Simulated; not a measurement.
**Angle-resolved view of monolayer T-CdCl2, strain -2 %**

How far below the vacuum do the levels of monolayer T-CdCl2, strain -2 % lie, and where along the normal do they sit? Spin–orbit coupling is left out of the bands unless a step names it.

Main program and level: unnamed code; DFT, PBEsol, plane-wave PAW, scalar-relativistic; PAW set soft_1.

### 1. The starting structure

The cell holds 3 atoms: 2 Cl and 1 Cd. Its edges and angles: a = 3.773 Å, b = 3.773 Å, c = 17.910 Å, α = 90.0°, β = 90.0°, γ = 120.0°. It derives from CdCl2. How the cell was made: sheets cut from a layered crystal; 1 sheet; biaxial strain (%): -2. Regions: L1, 1 atom (1 Cl); L2, 1 atom (1 Cd); L3, 1 atom (1 Cl). Vacuum lies along c.

### 2. Relaxing the atoms

Levels and vacuum steps follow bond lengths, so the atoms are relaxed first. A dispersion term is on.

The input, input.yaml:

```yaml
crystal:
  lattice:
    - [3.773, 0.0, 0.0]
    - [-1.8865, 3.2675138489, 0.0]
    - [0.0, 0.0, 17.91]
  atoms:
    - { symbol: Cl, position: [0.333333333, 0.666666667, 0.581239531] }
    - { symbol: Cd, position: [0.666666667, 0.333333333, 0.5] }
    - { symbol: Cl, position: [0.0, 0.0, 0.418760469] }
kpoints:
  mp_grid: { grid: [6, 6, 1] }
scf:
  occupations: { method: fermi_dirac, width: 0.02 }
  n_extra_bands: 8
hamiltonian:
  xc: pbesol
  pseudopotentials: { kind: paw, paw: { folder: soft_1 }, xc_functional: pbe }
  dispersion: d3bj
output:
  forces: true
  write_potential: true
  volumetric_format: []
relax:
  f_tol: 0.03
  max_steps: 45
```

Command:

```console
dft run input.yaml --threads 4 --pin off --max-ram 11264MiB --backend cpu --events-out ev --progress --plain --runs-dir out
```

Numbers of over 12 decimals in the logs are rounded to 6 here.

The program printed:

```text
scf.n_extra_bands = 8 over 17 filled bands (N_el = 34.0): the run solves 25 bands
Engine: dft, x86_64-unknown-linux-gnu
Pseudopotentials: kind: paw
Pseudopotential: Cl, paw, valence charge 7, recommended cutoff 420 eV (normal), soft_1/Cl.paw
Pseudopotential: Cd, paw, valence charge 20, recommended cutoff 420 eV (normal), soft_1/Cd.paw
Functional definition: PBEsol
  exchange = pbesol_x
  correlation = pbesol_c
Crystal: 3 atoms, lattice volume = 220.800 Å³
Basis set: ecut = 420 eV, 4379 PW (Γ), exchange–correlation on 54×54×240 points (8 copies of the dense FFT grid, shifted against one another)
Bands: 25, of which v1, the nominal top of the filled ones, is band 17 counted from 1 (16 counted from 0)
Symmetry: 12 space group operations
Space group: P-3m1 (ITA 164), of the structure as read, at distance tolerance 6.0e-5 Å
k-points: 7 of 36
Non-local potential: Cl, projectors of the file, l = 0: 2, l = 1: 2, l = 2: 1
Non-local potential: Cd, projectors of the file, l = 0: 3, l = 1: 2, l = 2: 2, l = 3: 1
PAW form: soft (Blöchl's): semilocal exchange-correlation on the pseudo side does not see the compensation charge
PAW frozen core: Cl, regenerated for the run's functional, and the local potential with it (the file was generated under x = pbe(κ = 0.804, μ = 0.219515), c = pbe(β = 0.066725))
PAW frozen core: Cd, regenerated for the run's functional, and the local potential with it (the file was generated under x = pbe(κ = 0.804, μ = 0.219515), c = pbe(β = 0.066725))
PAW one-centre angular grid: Cl, 110 points (default); XC on 64 Gauss nodes
PAW one-centre angular grid: Cd, 590 points (default); XC on 64 Gauss nodes
Initial density: superposition of atomic densities (neutral atoms: chi_scale 0, normalization atom)
Initial wavefunctions: pseudopotential atomic-orbital guess
Functional: x = pbesol(κ = 0.804, μ = 0.123457), c = pbesol(β = 0.046)
SCF iter   1: F=—  HF=-10309.947951 eV  |F-HF|=—  |Δ(HF+E_count)|=         —  Δρ=1.85e-2  dr2=1.73e0  ethr=3.10e-3  ⟨swp⟩=8.7  Hψ=1033  notcnv=0
preconditioner: auto → Resta (q_TF=auto, 1.997 Å⁻¹)  ε∞=1.9  [insulator: Δε(μ)=4.376 eV  Ē_g=13.400 eV  σ=0.020 eV  W_gap=1.00  n_scr=28 (ndim 8)  ℏωp=12.7 eV  f_vac=0.664  D(μ)=0.00/eV (n_scr^D=0)  ε∞_Penn≈1.9  vacuum switching on, ρ_ref=1.3e-2 e/Å³]
SCF iter   2: F=—  HF=-10309.426050 eV  |F-HF|=—  |Δ(HF+E_count)|=   5.22e-1  Δρ=8.70e-3  dr2=1.08e-1  ethr=3.10e-3  ⟨swp⟩=3.6  Hψ=381  notcnv=0  defer=20
SCF iter   3: F=—  HF=-10309.399638 eV  |F-HF|=—  |Δ(HF+E_count)|=   2.64e-2  Δρ=3.67e-3  dr2=2.22e-2  ethr=3.18e-4  ⟨swp⟩=3.0  Hψ=377  notcnv=0  defer=21
SCF iter   4: F=—  HF=-10309.396388 eV  |F-HF|=—  |Δ(HF+E_count)|=   3.25e-3  Δρ=8.12e-4  dr2=7.89e-4  ethr=6.53e-5  ⟨swp⟩=3.4  Hψ=278  notcnv=0  defer=21
SCF iter   5: F=—  HF=-10309.396414 eV  |F-HF|=—  |Δ(HF+E_count)|=   2.63e-5  Δρ=1.36e-4  dr2=2.23e-5  ethr=6.62e-8  ⟨swp⟩=11.4  Hψ=1455  notcnv=0
SCF iter   6: F=-10309.396426 eV  HF=-10309.396424 eV  |F-HF|=1.10e-6  |Δ(HF+E_count)|=   9.99e-6  Δρ=3.90e-5  dr2=2.21e-6  ethr=6.55e-8  ⟨swp⟩=11.9  Hψ=1432  notcnv=0
SCF 1 converged in 6 iterations: F = -10309.396426 eV  dr2 = 2.21e-6
  greatest PAW one-centre occupation: 1.000 electrons in one spin orbital (limit 2), on the Cd atom at site 1 (counted from 0), in its partial waves of l = 0
relax step   1: F+E_penalty+E_count = -10309.39642554 eV  Δ(F+E_penalty+E_count) = +0.000e0 eV  max|allowed force component| = 3.948e-2 eV/Å  Δτ_max = 0.0000 Å  (6 SCF iters, dr2 threshold 2.25e-5 eV, accepted)
Initial density: handed on by an earlier stage of this run
Initial wavefunctions: those handed on with the density
iter 1 solved again at ethr=5.80e-7 eV; its pass at ethr=3.10e-3 eV (dr2=1.97e-4 eV) is discarded
SCF iter   1: F=—  HF=-10309.396571 eV  |F-HF|=—  |Δ(HF+E_count)|=         —  Δρ=2.04e-4  dr2=1.74e-4  ethr=5.80e-7  ⟨swp⟩=2.1  Hψ=638  notcnv=0  defer=21
preconditioner: auto → Resta (q_TF=auto, 1.997 Å⁻¹)  ε∞=1.9  [insulator: Δε(μ)=4.034 eV  Ē_g=13.787 eV  σ=0.020 eV  W_gap=1.00  n_scr=28 (ndim 8)  ℏωp=12.7 eV  f_vac=0.670  D(μ)=0.00/eV (n_scr^D=0)  ε∞_Penn≈1.9  vacuum switching on, ρ_ref=1.4e-2 e/Å³]
SCF iter   2: F=—  HF=-10309.396523 eV  |F-HF|=—  |Δ(HF+E_count)|=   4.85e-5  Δρ=9.84e-5  dr2=1.58e-5  ethr=5.13e-7  ⟨swp⟩=2.0  Hψ=190  notcnv=0  defer=21
SCF iter   3: F=—  HF=-10309.396576 eV  |F-HF|=—  |Δ(HF+E_count)|=   5.30e-5  Δρ=3.59e-5  dr2=2.89e-6  ethr=4.64e-8  ⟨swp⟩=2.0  Hψ=245  notcnv=0  defer=21
SCF iter   4: F=—  HF=-10309.396576 eV  |F-HF|=—  |Δ(HF+E_count)|=   1.10e-7  Δρ=8.83e-6  dr2=1.40e-7  ethr=8.49e-9  ⟨swp⟩=2.3  Hψ=227  notcnv=0  defer=21
SCF iter   5: F=-10309.396576 eV  HF=-10309.396576 eV  |F-HF|=9.59e-9  |Δ(HF+E_count)|=   4.78e-8  Δρ=3.09e-6  dr2=1.51e-8  ethr=2.94e-10  ⟨swp⟩=10.3  Hψ=1086  notcnv=0
SCF 2 converged in 5 iterations: F = -10309.396576 eV  dr2 = 1.51e-8
relax step   2: F+E_penalty+E_count = -10309.39657594 eV  Δ(F+E_penalty+E_count) = -1.504e-4 eV  max|allowed force component| = 2.522e-2 eV/Å  Δτ_max = 0.0103 Å  (5 SCF iters, accepted)
NSCF: frozen V_eff on 7 k-points
the band table was solved once a step of the walk had ended and its energy, with any forces and stress, was formed, with the checks that follow a solve (1389 applications of the Hamiltonian). They found nothing against the state; the energy, forces and stress were not computed again (output.eigenvalues in the input reference)
SCF converged after 5 iterations
Free energy (F): -10309.396576 eV
Harris-Foulkes:  -10309.396576 eV  (|F-HF|=9.59e-9)
Internal energy: -10309.396576 eV  (E = F + TS)
E sigma→0 (E₀):  -10309.396576 eV
Fermi energy:    -1.907688 eV
--- Per-component energies (eV) ---
  E_band       = -831.891448
  E_kinetic    = 745.129646
  E_local      = -20106.496073  (includes V_loc(G=0)·N_el)
  E_nonlocal   = 188.635790
  E_hartree    = 9666.340676
  E_xc         = -367.302149
  E_vxc        = -426.446417  (∫ρ·V_xc dr)
  E_paw        = -5314.505205  (= ΣΔE_a)
  E_vpaw       = -565.400337  (= ΣTr[D̂ρ^β])
  E_aug_tail   = 0.000512  (compensation charges beyond the density's cutoff)
  E_ewald      = 4878.702534
  E_disp       = -0.401133  (pairwise vdW)
  E_core_change = 0.498825  (= ΣΔE_core)
  E_smearing   = -0.000000  (= −TS)
  E_closure    = -0.000000  (closes the sum)
  Σ components = -10309.396576   (vs F -10309.396576, Δ=0.00e0)
--- Forces (eV/Å), atoms counted from 1 ---
  atom   1  Cl     0.00000000    -0.00000000     0.02521947
  atom   2  Cd     0.00000000    -0.00000000     0.00000000
  atom   3  Cl     0.00000000     0.00000000    -0.02521947
  max |Σ_I F_I| component: 1.68e-29 eV/Å
--- Band table (eV; the first three rows and the last of 7) ---
  k-point 0: bands = [... 13 lower, -4.5708, -4.5708, -3.9363, -3.9363, 0.1010, 2.1848, 3.7101, 3.7771, ... 4 higher]
  k-point 1: bands = [... 13 lower, -4.7797, -4.6745, -4.4745, -3.9821, 0.7619, 3.0128, 3.8638, 4.1073, ... 4 higher]
  k-point 2: bands = [... 13 lower, -5.2448, -5.2298, -4.3030, -4.0230, 1.1320, 3.0564, 4.8921, 4.9475, ... 4 higher]
  k-point 6: bands = [... 13 lower, -6.1376, -5.8636, -4.3119, -4.3119, 1.5135, 4.4692, 4.4692, 5.8871, ... 4 higher]
--- Relaxed structure (2 steps of the walk, 2 accepted, 0 SCFs on fresh bases) ---
  F+E_penalty+E_count = -10309.39657594 eV   max|allowed force component| = 2.522e-2 eV/Å
  atoms:
    - { symbol: Cl, position: [0.333333, 0.666667, 0.580666] }
    - { symbol: Cd, position: [0.666667, 0.333333, 0.5] }
    - { symbol: Cl, position: [3.4913072977938557e-19, 0, 0.419334] }
```

Run time: 8.7 s. Hardware: 4 threads of Intel Xeon at 2.50GHz (Skylake/Cascade Lake), shared host; peak memory 0.48 GiB; 16 s of CPU time.

Relaxation path:

```
step  energy less that of the first step (eV)  largest force component (eV/Å)
   1                                   0.0000                          0.0395
   2                                  -0.0001                          0.0252
```

Forces are held to the 12 operations that the run works with; a distortion that breaks them can't arise in this run.

The atoms that moved most (Å):

```
atom     dx     dy      dz  length
 Cl3  0.000  0.000   0.010   0.010
 Cl1  0.000  0.000  -0.010   0.010
```

Final coordinates:

```xyz
3
Lattice="3.7730 0.0000 0.0000 -1.8865 3.2675 0.0000 0.0000 0.0000 17.9100" Properties=species:S:1:pos:R:3
Cl    0.0000    2.1783   10.3997
Cd    1.8865    1.0892    8.9550
Cl    0.0000    0.0000    7.5103
```

Numbers from this step:

```
free energy                                                         : -10309.3966 eV
Fermi energy                                                        : -1.908 eV
symmetry operations                                                 : 12
gap on the k-mesh                                                   : 4.037 eV
ionisation potential, upper face                                    : 7.870 eV
upper vacuum level less the lowest empty level (Kohn–Sham affinity) : 3.833 eV
ionisation potential, lower face                                    : 7.870 eV
```

### 3. Layer-resolved bands, DOS and potential

The main run: bands along the zone's path, the projected DOS and the planar potential.

The input, input.yaml:

```yaml
crystal:
  lattice:
    - [3.7730000002, 0.0, 0.0]
    - [-1.8865000001, 3.2675138487, 0.0]
    - [0.0, 0.0, 17.91]
  atoms:
    - { symbol: Cl, position: [0.3333333333, 0.6666666667, 0.5806658114] }
    - { symbol: Cd, position: [0.6666666667, 0.3333333333, 0.5] }
    - { symbol: Cl, position: [0.0, 0.0, 0.4193341886] }
kpoints:
  mp_grid: { grid: [12, 12, 1] }
scf:
  occupations: { method: fermi_dirac, width: 0.02 }
  n_extra_bands: 8
hamiltonian:
  xc: pbesol
  pseudopotentials: { kind: paw, paw: { folder: soft_1 }, xc_functional: pbe }
output:
  forces: true
  write_potential: true
  volumetric_format: []
  dos:
    projected: true
    de: 0.05
    e_range: [-30, 12]
    method: { smearing: { sigma: 0.12, scheme: gaussian } }
  eigenstates:
    kpoints:
      - [0.33333333, 0.33333333, 0.0]
      - [0.31666667, 0.31666667, 0.0]
      - [0.3, 0.3, 0.0]
      - [0.28333333, 0.28333333, 0.0]
      - [0.26666667, 0.26666667, 0.0]
      - [0.25, 0.25, 0.0]
      # [... 40 more points ...]
      - [0.36666667, 0.26666667, 0.0]
      - [0.35, 0.3, 0.0]
    e_range: [-8.0, 6.0]
    unfold:
      supercell_matrix: [[1, 0, 0], [0, 1, 0], [0, 0, 1]]
      layers:
        axis: 3
        edges: [0.195996, 0.4395, 0.466499, 0.533501, 0.5605, 0.804004]
```

The program printed:

```text
[...]
Crystal: 3 atoms, lattice volume = 220.800 Å³
Basis set: ecut = 420 eV, 4379 PW (Γ), exchange–correlation on 54×54×240 points (8 copies of the dense FFT grid, shifted against one another)
Bands: 25, of which v1, the nominal top of the filled ones, is band 17 counted from 1 (16 counted from 0)
Symmetry: 12 space group operations
[...]
k-points: 19 of 144
[...]
SCF iter   1: F=—  HF=-10309.542675 eV  |F-HF|=—  |Δ(HF+E_count)|=         —  Δρ=1.85e-2  dr2=1.70e0  ethr=3.10e-3  ⟨swp⟩=8.5  Hψ=2880  notcnv=0
[...]
SCF iter   7: F=-10308.995621 eV  HF=-10308.995621 eV  |F-HF|=5.07e-8  |Δ(HF+E_count)|=   1.30e-6  Δρ=5.67e-6  dr2=4.26e-8  ethr=2.94e-10  ⟨swp⟩=18.2  Hψ=4294  notcnv=0
SCF 1 converged in 7 iterations: F = -10308.995621 eV  dr2 = 4.26e-8
[...]
NSCF: frozen V_eff on 48 k-points
SCF converged after 7 iterations
Free energy (F): -10308.995621 eV
[...]
Internal energy: -10308.995621 eV  (E = F + TS)
E sigma→0 (E₀):  -10308.995621 eV
Fermi energy:    -1.900391 eV
[...]
--- Forces (eV/Å), atoms counted from 1 ---
  atom   1  Cl     0.00000000    -0.00000000     0.05096754
  atom   2  Cd    -0.00000000     0.00000000     0.00000000
  atom   3  Cl     0.00000000     0.00000000    -0.05096754
  max |Σ_I F_I| component: 2.10e-29 eV/Å
--- Band table (eV; the first three rows and the last of 19) ---
  k-point 0: bands = [... 13 lower, -4.5711, -4.5711, -3.9366, -3.9366, 0.1007, 2.1845, 3.7101, 3.7770, ... 4 higher]
  k-point 1: bands = [... 13 lower, -4.7121, -4.6249, -4.1120, -3.9519, 0.3062, 2.4466, 3.7669, 3.8604, ... 4 higher]
  k-point 2: bands = [... 13 lower, -4.7800, -4.6748, -4.4749, -3.9824, 0.7616, 3.0125, 3.8637, 4.1072, ... 4 higher]
  k-point 18: bands = [... 13 lower, -6.1379, -5.8639, -4.3122, -4.3122, 1.5132, 4.4690, 4.4690, 5.8868, ... 4 higher]
```

The job ended after 15 s (4 threads; peak memory 0.56 GiB).

Numbers from this step:

```yaml
free_energy: -10308.9956 eV
fermi_energy: -1.900 eV
zero_of_energy: valence-band maximum
share_of_occupied_states_in_no_projected_shell: 0.0074 of the occupied states in the window
ionisation_potential_upper_face: 7.871 eV
ionisation_potential_lower_face: 7.871 eV
```

A(k,E), total over k along the path and E. Zero: valence-band maximum.

Values in eV⁻¹, 12 rows by 16 columns, each cell a mean:
```
0.51 0.59 0.66 0.76 0.77 0.34 0.18 0.22 0.61 0.82 0.82 0.82 0.80 0.81 0.72 0.52
0.05 0.05 0.06 0.08 0.19 0.68 0.84 0.80 0.39 0.12 0.10 0.13 0.16 0.12 0.07 0.05
0.03 0.03 0.04 0.04 0.05 0.09 0.13 0.11 0.07 0.05 0.04 0.05 0.05 0.05 0.04 0.03
0.04 0.04 0.04 0.05 0.06 0.07 0.08 0.08 0.06 0.05 0.05 0.05 0.05 0.05 0.04 0.04
0.08 0.08 0.08 0.09 0.11 0.13 0.16 0.15 0.12 0.10 0.10 0.10 0.10 0.09 0.08 0.08
0.41 0.48 0.51 0.51 0.70 1.10 1.48 1.30 0.90 0.78 0.79 0.85 0.88 0.72 0.50 0.41
1.57 1.56 1.79 2.24 2.63 3.13 2.95 3.07 2.96 2.28 1.59 1.35 1.27 1.40 1.54 1.57
1.17 1.39 1.64 1.86 1.55 0.69 0.49 0.55 1.05 1.67 1.77 1.73 1.73 1.72 1.51 1.18
1.85 1.59 1.16 0.61 0.55 0.65 0.70 0.68 0.60 0.58 0.97 1.02 0.88 1.01 1.42 1.83
0.95 0.95 0.89 0.78 0.58 0.42 0.36 0.39 0.50 0.69 0.86 1.03 1.20 1.13 1.00 0.95
0.15 0.16 0.13 0.08 0.07 0.06 0.05 0.06 0.06 0.07 0.10 0.18 0.21 0.20 0.18 0.15
0.11 0.24 0.16 0.03 0.03 0.03 0.03 0.03 0.03 0.03 0.08 0.46 0.57 0.53 0.33 0.11
```
Columns: k along the path (Å⁻¹) from 0 to 2.63; rows upwards: E (eV) from -5.66 to 5.4.

A(k,E), top over k along the path and E. Zero: valence-band maximum.

Values in eV⁻¹, 12 rows by 16 columns, each cell a mean:
```
0.12 0.14 0.15 0.18 0.18 0.09 0.05 0.06 0.15 0.19 0.19 0.19 0.19 0.20 0.17 0.13
0.01 0.01 0.02 0.02 0.05 0.16 0.20 0.19 0.10 0.03 0.02 0.03 0.04 0.03 0.02 0.01
0.01 0.01 0.01 0.01 0.02 0.02 0.03 0.03 0.02 0.01 0.01 0.01 0.01 0.01 0.01 0.01
0.01 0.01 0.01 0.02 0.02 0.02 0.03 0.02 0.02 0.02 0.02 0.02 0.02 0.01 0.01 0.01
0.02 0.02 0.03 0.03 0.04 0.05 0.05 0.05 0.04 0.04 0.03 0.03 0.03 0.03 0.03 0.02
0.13 0.15 0.16 0.17 0.25 0.40 0.54 0.47 0.32 0.28 0.27 0.29 0.30 0.23 0.16 0.13
0.50 0.50 0.60 0.76 0.90 1.10 1.05 1.08 1.02 0.77 0.51 0.43 0.40 0.45 0.49 0.50
0.40 0.46 0.53 0.61 0.52 0.24 0.17 0.19 0.36 0.56 0.60 0.58 0.57 0.56 0.49 0.40
0.57 0.50 0.37 0.19 0.16 0.18 0.18 0.18 0.17 0.17 0.30 0.32 0.28 0.32 0.44 0.57
0.26 0.26 0.24 0.21 0.16 0.11 0.10 0.10 0.13 0.19 0.23 0.28 0.33 0.31 0.27 0.26
0.04 0.04 0.03 0.02 0.02 0.02 0.02 0.02 0.02 0.02 0.03 0.04 0.04 0.04 0.04 0.04
0.02 0.02 0.01 0.01 0.01 0.01 0.01 0.01 0.01 0.01 0.01 0.02 0.02 0.02 0.02 0.02
```
Columns: k along the path (Å⁻¹) from 0 to 2.63; rows upwards: E (eV) from -5.66 to 5.4.

A(k,E), middle over k along the path and E. Zero: valence-band maximum.

Ten even steps from '_' (0.00 eV⁻¹) to '@' (0.71 eV⁻¹), each cell a mean:
```
----==========--..______________..--======--::::::--++====--
____________....----..______..----::....::--======::..______
__________________..----------::____________________________
______________________......________________________________
____________________________________________________________
____________________________________________________________
____________________________________________________________
____________________________________________________________
____________________________________________________________
____________________________________________________________
..................::::------::::......::::::::::::::........
++==================----------==--------====----========++++
........::::::::======------========--::....................
....::::::::--==--..__________..::--::----========----::....
============--..__________________..--::..........::--======
++++==--::....__..................__..::--::........::--==++
........::::----==================----::::----------::::....
----------::::....______________....::::--==============----
__________________________________________..............____
____________________________________________........________
__________________________________________....::::....______
__::------______________________________--##@@@@@@%%##--::__
```
Columns: k along the path (Å⁻¹) from 0 to 2.63; rows upwards: E (eV) from -5.66 to 5.4.

(Part 1 of 3 ends here.)

[Logs are printed without paths, hosts, clocks, repeated set-up lines and the standing remarks that a program may print on its own settings, such as how far it seeks lower states.]

[Hosts, paths, dates, database ids (printed as entryN), source tags and the programs' standing remarks are cut or masked in the printed files.]

[Maps of the electrostatic potential energy from the program leave out the sawtooth potential of an applied field or a dipole correction, so their vacuum need not be flat; work functions include it.]
